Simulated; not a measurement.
# The vacancy V_Li in LiF (Fm-3m) at charge +1

How does the lattice of LiF (Fm-3m) respond to V_Li at charge +1, and which states lie at the filling edge? The model is a cell of 54 host atoms with 1 Li taken out.

Method: plane-wave PAW DFT, PBEsol and r2SCAN; relaxation and single points of a defect supercell at fixed charge in a uniform background.

Report form: the programs' logs are mostly left out.

### Step 1. The starting structure

The cell holds 53 atoms: 26 Li and 27 F. Its edges and angles: a = 8.499 Å, b = 8.499 Å, c = 8.499 Å, α = 60.0°, β = 60.0°, γ = 60.0°. It derives from LiF (space group Fm-3m). Nearest the centre at fractional (0.667, 0.667, 0.333): F28 at 2.00 Å, F32 at 2.00 Å, F44 at 2.00 Å, F34 at 2.00 Å, F46 at 2.00 Å, F50 at 2.00 Å, Li13 at 2.83 Å, Li9 at 2.83 Å. The cell carries charge +1.

The host's dielectric constants go in as inputs: 2.09 for the electrons alone, 9.46 with the ions, from a response run on this crystal (DFPT, PBEsol) at that run's own cell.

The cell's shortest repeat is 8.5 Å.

### Step 2. Geometry, PBEsol

Random displacements of about 0.05 Å break the site symmetry at the start, so that the relaxation can reach a distorted minimum if there is one. Forces are taken at one point at (¼, ¼, ¼). The cell holds 1 electron fewer than the neutral one, with a uniform background that keeps it neutral on the whole.

A first try with fixed occupations did not converge (80 cycles in all, 21 s). This run has a Fermi–Dirac width of 0.01 eV.

qp1.relax_smeared/input.yaml reads:

```yaml
crystal:
  lattice:
    - [0.0, 6.00988155, 6.00988155]
    - [6.00988155, 0.0, 6.00988155]
    - [6.00988155, 6.00988155, 0.0]
  atoms:
    - { symbol: Li, position: [0.0, 0.0, 0.0] }
    - { symbol: F, position: [0.16666667, 0.16666667, 0.16666667] }
    - { symbol: Li, position: [0.0, 0.0, 0.33333333] }
    - { symbol: F, position: [0.16666667, 0.16666667, 0.5] }
    - { symbol: Li, position: [0.0, 0.0, 0.66666667] }
    - { symbol: F, position: [0.16666667, 0.16666667, 0.83333333] }
    - { symbol: Li, position: [0.0, 0.33333333, 0.0] }
    - { symbol: F, position: [0.16666667, 0.5, 0.16666667] }
    - { symbol: Li, position: [0.0, 0.33333333, 0.33333333] }
    - { symbol: F, position: [0.16666667, 0.5, 0.5] }
    - { symbol: Li, position: [0.0, 0.33333333, 0.66666667] }
    - { symbol: F, position: [0.16666667, 0.5, 0.83333333] }
    - { symbol: Li, position: [0.0, 0.66666667, 0.0] }
    - { symbol: F, position: [0.16666667, 0.83333333, 0.16666667] }
    - { symbol: Li, position: [0.0, 0.66666667, 0.33333333] }
    - { symbol: F, position: [0.16666667, 0.83333333, 0.5] }
    - { symbol: Li, position: [0.0, 0.66666667, 0.66666667] }
    - { symbol: F, position: [0.16666667, 0.83333333, 0.83333333] }
    - { symbol: Li, position: [0.33333333, 0.0, 0.0] }
    - { symbol: F, position: [0.5, 0.16666667, 0.16666667] }
    - { symbol: Li, position: [0.33333333, 0.0, 0.33333333] }
    - { symbol: F, position: [0.5, 0.16666667, 0.5] }
    - { symbol: Li, position: [0.33333333, 0.0, 0.66666667] }
    - { symbol: F, position: [0.5, 0.16666667, 0.83333333] }
    - { symbol: Li, position: [0.33333333, 0.33333333, 0.0] }
    - { symbol: F, position: [0.5, 0.5, 0.16666667] }
    - { symbol: Li, position: [0.33333333, 0.33333333, 0.33333333] }
    - { symbol: F, position: [0.5, 0.5, 0.5] }
    - { symbol: Li, position: [0.33333333, 0.33333333, 0.66666667] }
    - { symbol: F, position: [0.5, 0.5, 0.83333333] }
    - { symbol: Li, position: [0.33333333, 0.66666667, 0.0] }
    - { symbol: F, position: [0.5, 0.83333333, 0.16666667] }
    - { symbol: Li, position: [0.33333333, 0.66666667, 0.33333333] }
    - { symbol: F, position: [0.5, 0.83333333, 0.5] }
    - { symbol: Li, position: [0.33333333, 0.66666667, 0.66666667] }
    - { symbol: F, position: [0.5, 0.83333333, 0.83333333] }
    - { symbol: Li, position: [0.66666667, 0.0, 0.0] }
    - { symbol: F, position: [0.83333333, 0.16666667, 0.16666667] }
    - { symbol: Li, position: [0.66666667, 0.0, 0.33333333] }
    - { symbol: F, position: [0.83333333, 0.16666667, 0.5] }
    - { symbol: Li, position: [0.66666667, 0.0, 0.66666667] }
    - { symbol: F, position: [0.83333333, 0.16666667, 0.83333333] }
    - { symbol: Li, position: [0.66666667, 0.33333333, 0.0] }
    - { symbol: F, position: [0.83333333, 0.5, 0.16666667] }
    - { symbol: Li, position: [0.66666667, 0.33333333, 0.33333333] }
    - { symbol: F, position: [0.83333333, 0.5, 0.5] }
    - { symbol: Li, position: [0.66666667, 0.33333333, 0.66666667] }
    - { symbol: F, position: [0.83333333, 0.5, 0.83333333] }
    - { symbol: Li, position: [0.66666667, 0.66666667, 0.0] }
    - { symbol: F, position: [0.83333333, 0.83333333, 0.16666667] }
    - { symbol: F, position: [0.83333333, 0.83333333, 0.5] }
    - { symbol: Li, position: [0.66666667, 0.66666667, 0.66666667] }
    - { symbol: F, position: [0.83333333, 0.83333333, 0.83333333] }
  host:
    repeats: [3, 3, 3]
    atoms:
      - { symbol: Li, position: [0.0, 0.0, 0.0] }
      - { symbol: F, position: [0.5, 0.5, 0.5] }
total_charge: 1
basis:
  ecutwfc: 420
  xc_grid: 2
hamiltonian:
  xc: pbesol
  pseudopotentials: { kind: paw, paw: { folder: soft_1 }, xc_functional: pbe }
kpoints:
  mp_grid: { grid: [1, 1, 1], shift: [0.25, 0.25, 0.25] }
scf:
  occupations: { method: fermi_dirac, width: 0.01 }
  max_iter: 80
output:
  forces: true
  charged_corrections:
    epsilon: 2.09
    static_epsilon: 9.46
    defect_position: [0.666667, 0.666667, 0.333333]
relax:
  f_tol: 0.02
  max_steps: 80
  random_displacement: { amplitude: 0.05, seed: 2251 }
checkpoint:
  write: "../qp1.relax_smeared.run"
  compress: false
  write_wavefunctions: true
  write_every: 100000
```

Started as:

```console
dft run input.yaml --threads 4 --pin off --max-ram 7536MiB --backend cpu --events-out ev --progress --plain --runs-dir out
```

Run time: 31 s. Hardware: 4 threads of Arm Neoverse V1, shared host; peak memory 0.78 GiB.

Relaxation path:

```
step  energy less that of the first step (eV)  largest force component (eV/Å)
   1                                   0.0000                          0.5719
   2                                  -0.3056                          0.3185
   3                                  -0.5088                          0.0377
   4                                  -0.5108                          0.0253
   5                                  -0.5112                          0.0151
```

The atoms that moved most (Å, from the sites as typed, ahead of the random displacement, the mean shift of all atoms taken out):

```
atom      dx      dy      dz  length
 F28   0.001   0.002  -0.105   0.105
 F50  -0.002  -0.002   0.104   0.104
 F44  -0.104   0.002   0.002   0.104
 F32   0.002  -0.104   0.002   0.104
 F34   0.104  -0.002  -0.002   0.104
 F46  -0.002   0.104  -0.002   0.104
Li37   0.000   0.045  -0.045   0.064
Li35  -0.045   0.000   0.045   0.064
```

The largest force component ends at 0.0151 eV/Å, within the tolerance of 0.02 eV/Å. The energy fell by 0.51 eV, counted from the randomly displaced start.

The atoms nearest to the centre after the run:

```
atom  distance (Å)
 F34         2.095
 F28         2.099
 F46         2.104
 F32         2.111
 F50         2.117
 F44         2.121
Li35         2.754
Li47         2.761
Li21         2.763
Li52         2.771
 Li9         2.777
Li37         2.778
Li33         2.779
Li39         2.779
Li13         2.785
Li45         2.785
```

### Step 3. Single point

Defect states can disperse in a cell of this size, so the energy is taken again at a 2×2×2 shifted mesh, on the relaxed structure. This run also reports how far each state near the gap is spread.

The sampling is now a 2×2×2 shifted mesh.

qp1.point/input.yaml reads:

```yaml
crystal:
  checkpoint: "../qp1.relax_smeared.run"
  host: checkpoint
total_charge: 1
basis:
  ecutwfc: 420
  xc_grid: 2
hamiltonian:
  xc: pbesol
  pseudopotentials: { kind: paw, paw: { folder: soft_1 }, xc_functional: pbe }
kpoints:
  mp_grid: { grid: [2, 2, 2], shift: [0.5, 0.5, 0.5] }
scf:
  occupations: { method: fermi_dirac, width: 0.01 }
  max_iter: 80
output:
  forces: true
  eigenvalues: true
  charged_corrections:
    epsilon: 2.09
    static_epsilon: 9.46
    defect_position: [0.666667, 0.666667, 0.333333]
  eigenstates: { localisation: true }
  populations: true
  band_densities: [{ bands: [v1, v1] }, { bands: [c1, c1] }]
  write_density: true
  write_potential: true
  volumetric_format: npy
  elf: true
checkpoint:
  read: "../qp1.relax_smeared.run"
  write: "../qp1.point.run"
  compress: false
  write_wavefunctions: false
  write_every: 100000
```

Run time: 30 s. Hardware: 4 threads; peak memory 1.7 GiB.

Under PBEsol at a 2×2×2 shifted mesh the largest force component on this structure is 0.02 eV/Å.

States next to the filling edge at the first k-point, on the run's own zero (eigenstates.tsv). The participation number counts the atoms that a state is spread over, of 53; bands count from 0.

```
spin  band  energy (eV)  occupation  participation  largest share on  share
both   128        0.530        2.00           22.4                F6   0.09
both   129        0.531        2.00           22.3                F6   0.09
both   130        0.608        1.99           14.4               F28   0.15
both   131        0.608        1.99           14.4               F32   0.12
both   132        0.673        0.50           24.7               F28   0.07
both   133        0.673        0.50           24.7               F32   0.07
both   134       10.132        0.00           52.9                F6   0.02
both   135       11.172        0.00           51.9                F6   0.02
both   136       11.583        0.00           48.0                F6   0.03
both   137       11.638        0.00           50.4               Li5   0.03
both   138       11.671        0.00           45.0               F14   0.04
```

Valence electrons by atom (Löwdin), nearest atoms first, with the excess over far atoms of the same element, which can also hold differences between inequivalent host sites (the log counts sites from 0):

```
atom  distance from the centre (Å)  electrons  excess
 F34                          2.09      7.630  -0.039
 F28                          2.10      7.630  -0.039
 F46                          2.10      7.630  -0.039
 F32                          2.11      7.630  -0.040
 F50                          2.12      7.630  -0.039
 F44                          2.12      7.630  -0.040
Li35                          2.75      2.215  -0.003
Li47                          2.76      2.215  -0.003
```

ELF in the ac plane at fractional y = 0.667, through the centre, with atoms of Li within 0.45 Å of it. It is the smooth field of the valence electrons, not physical close to the nuclei.

Ten even steps from '0' (0.00) to '9' (0.95), each cell a mean:
```
850000049700000386000004
110011002200110011001100
000012100000121000001210
001001100010011000100110
012100000121000001210000
001210000012100000121000
400100043001001530010016
940000189400001993000018
960000049800000597000004
220011002300110032001100
000012100000111000001210
001001100000001000000110
012100000011000000110000
001210000011000000110000
300100154000000000000026
930000189500000000000029
950000038700000000000005
210011001200110000000100
000012100000111000000110
001001100010011000000110
012100000121000000110000
001210000012100000110001
400100154001001750000027
930000289400001895000029
```
Columns run along a (8.5 Å), rows up along c (8.5 Å). Atoms in or near the plane, at fractional coordinates: Li at (0.99, 0.01), Li at (0.00, 0.33), Li at (0.00, 0.66), Li at (0.33, 0.00), Li at (0.34, 0.33), Li at (0.34, 0.66), Li at (0.67, 0.00), Li at (0.67, 0.66).

Electrostatic potential energy in the ac plane at fractional y = 0.667, through the centre, with atoms of Li within 0.45 Å of it. With pseudopotentials it is smooth inside the atoms' cores, unlike the true potential.

Ten even steps from '0' (-29 eV) to '9' (10 eV), each cell a mean:
```
026898730168997301689873
557899874468998755789987
888999988788999988889999
999999999999999999999999
999999889999998899999888
789998777899987788999876
368998533689985247899842
037998510278984003799850
016899730058987201689873
446899874368998643689987
888899988788999987889998
999999999899999999999999
999998888999999999999888
889998767899999999999876
378998522689999999999741
037998510279999999999840
026899730158999999999972
447899875468999999999987
878899998788999999999998
999999999999999999999999
899998889999988899999888
789998767899986678999865
368998423689984126899741
037998400379985002799840
```
Columns run along a (8.5 Å; values clipped at the 3rd and 97th percentile), rows up along c (8.5 Å). Atoms in or near the plane, at fractional coordinates: Li at (0.99, 0.01), Li at (0.00, 0.33), Li at (0.00, 0.66), Li at (0.33, 0.00), Li at (0.34, 0.33), Li at (0.34, 0.66), Li at (0.67, 0.00), Li at (0.67, 0.66).

Valence density in the ac plane at fractional y = 0.667, through the centre, with atoms of Li within 0.45 Å of it. It is the smooth field of the valence electrons, not physical close to the nuclei.

Ten steps, logarithmic in the rise over the least value, from '0' (0.0 e/Å³) to '9' (7.1 e/Å³), each cell a mean:
```
872111279721111687311126
431111125521111244211112
111112111111121111111211
111111111111111111111111
112111111121111111211111
111211111112111211121112
631111366211114762111147
962111489721114996111149
973111279831112798211127
552111125631111255211111
111112111111111111111211
111111111111111111111111
112111111111100001111111
111211121111100000111122
621111477311000000011157
961111489721000000001159
972111169831100000001137
542111125521110000001112
111112111111111000001111
111111111111111100101111
112111111121111111111111
211211221112112321111123
731111476211114773111158
961111599611114997111159
```
Columns run along a (8.5 Å), rows up along c (8.5 Å). Atoms in or near the plane, at fractional coordinates: Li at (0.99, 0.01), Li at (0.00, 0.33), Li at (0.00, 0.66), Li at (0.33, 0.00), Li at (0.34, 0.33), Li at (0.34, 0.66), Li at (0.67, 0.00), Li at (0.67, 0.66).

### Step 4. Single point, r2SCAN

r2SCAN on the same structure is run to see how far the result rests on the functional, though not on the errors that semilocal functionals share; the sampling changes too, to one point at (¼, ¼, ¼), so differences hold both changes.

The sampling is now one point at (¼, ¼, ¼).

qp1.r2scan/input.yaml reads:

```yaml
crystal:
  checkpoint: "../qp1.relax_smeared.run"
  host: checkpoint
total_charge: 1
basis:
  ecutwfc: 500
  xc_grid: 2
hamiltonian:
  xc: r2scan
  pseudopotentials: { kind: paw, paw: { folder: soft_1 } }
kpoints:
  mp_grid: { grid: [1, 1, 1], shift: [0.25, 0.25, 0.25] }
scf:
  occupations: { method: fermi_dirac, width: 0.01 }
  max_iter: 80
output:
  forces: true
  eigenvalues: true
  charged_corrections:
    epsilon: 2.09
    static_epsilon: 9.46
    defect_position: [0.666667, 0.666667, 0.333333]
checkpoint:
  write: "../qp1.r2scan.run"
  compress: false
  write_wavefunctions: false
  write_every: 100000
```

Wall time 26 s (4 threads); peak memory 0.98 GiB.

Under r2SCAN at one point at (¼, ¼, ¼) the largest force component on this structure is 0.01 eV/Å. Filled and empty levels lie 0.00 eV apart, against 0.00 eV under PBEsol at the same k-points.

From the caveats of place-levels on the PBEsol run of this state at a 2×2×2 shifted mesh, each cut to its opening words:

- charge +1: it parts from the run at its places by a charge that spreads by about 3.1 Å along one vector (1.2 Å or more is wide), by its potential at epsilon 2.09, taken [...]
- charge +1: its alignment with the host at atomic sites is doubtful: the cell is too small to show whether the defect's potential has decayed: take a larger one

### Step 5. What came out

* charge: +1
* total moment: none, the run has no spin polarisation
* energy over the lowest state of this charge, uncorrected: 0.05 eV
* energy gained in the first finished relaxation of this state as set up: 0.51 eV, from the randomly displaced start
* largest displacement from the ideal sites (PBEsol): 0.10 Å
* atoms nearest to the centre (PBEsol): F 2.09, F 2.10, F 2.10, F 2.11, F 2.12, F 2.12 Å
* states at the filling edge: filled in part

What this shows: At charge +1 the cell relaxes by 0.51 eV from its start (a figure that depends in part on that start) in its first finished relaxation; after the last one (PBEsol) atoms stand up to 0.10 Å from the ideal sites. place-levels (PBEsol) holds charge +1 at 2 μB (lowest) and 0 μB (0.03 eV over the lowest), and puts (+1/0) at 0.00 eV (with band filling) above the valence top, with a gap of 9.06 eV. Another run of this charge, with another spin or start, lies 0.05 eV lower under PBEsol at a 2×2×2 shifted mesh, a margin that sampling or further relaxation can turn. The energy fell by 0.511 eV from the randomly displaced start; against the sites as typed, F28 ends farthest off, by 0.10 Å, once the mean shift is taken out. Under PBEsol at a 2×2×2 shifted mesh, some levels at the filling edge are filled in part, under a smearing of 0.01 eV. Fixed occupations did not converge here, and a width of 0.01 eV did. Limits: the images are only 8.5 Å apart; PBEsol makes the gap too small and tends to spread out bound carriers.

[Logs are printed without paths, hosts, clocks, repeated set-up lines and the standing remarks that a program may print on its own settings, such as how far it seeks lower states.]

[Hosts, paths, dates, database ids (printed as entryN), source tags and the programs' standing remarks are cut or masked in the printed files.]

[A defect's name tells the site on which it was built; relaxed atoms can leave that site.]

[For some hosts the program warned that the k-mesh of the response run may be too coarse for force constants and the static dielectric constant; such warnings are not shown here.]
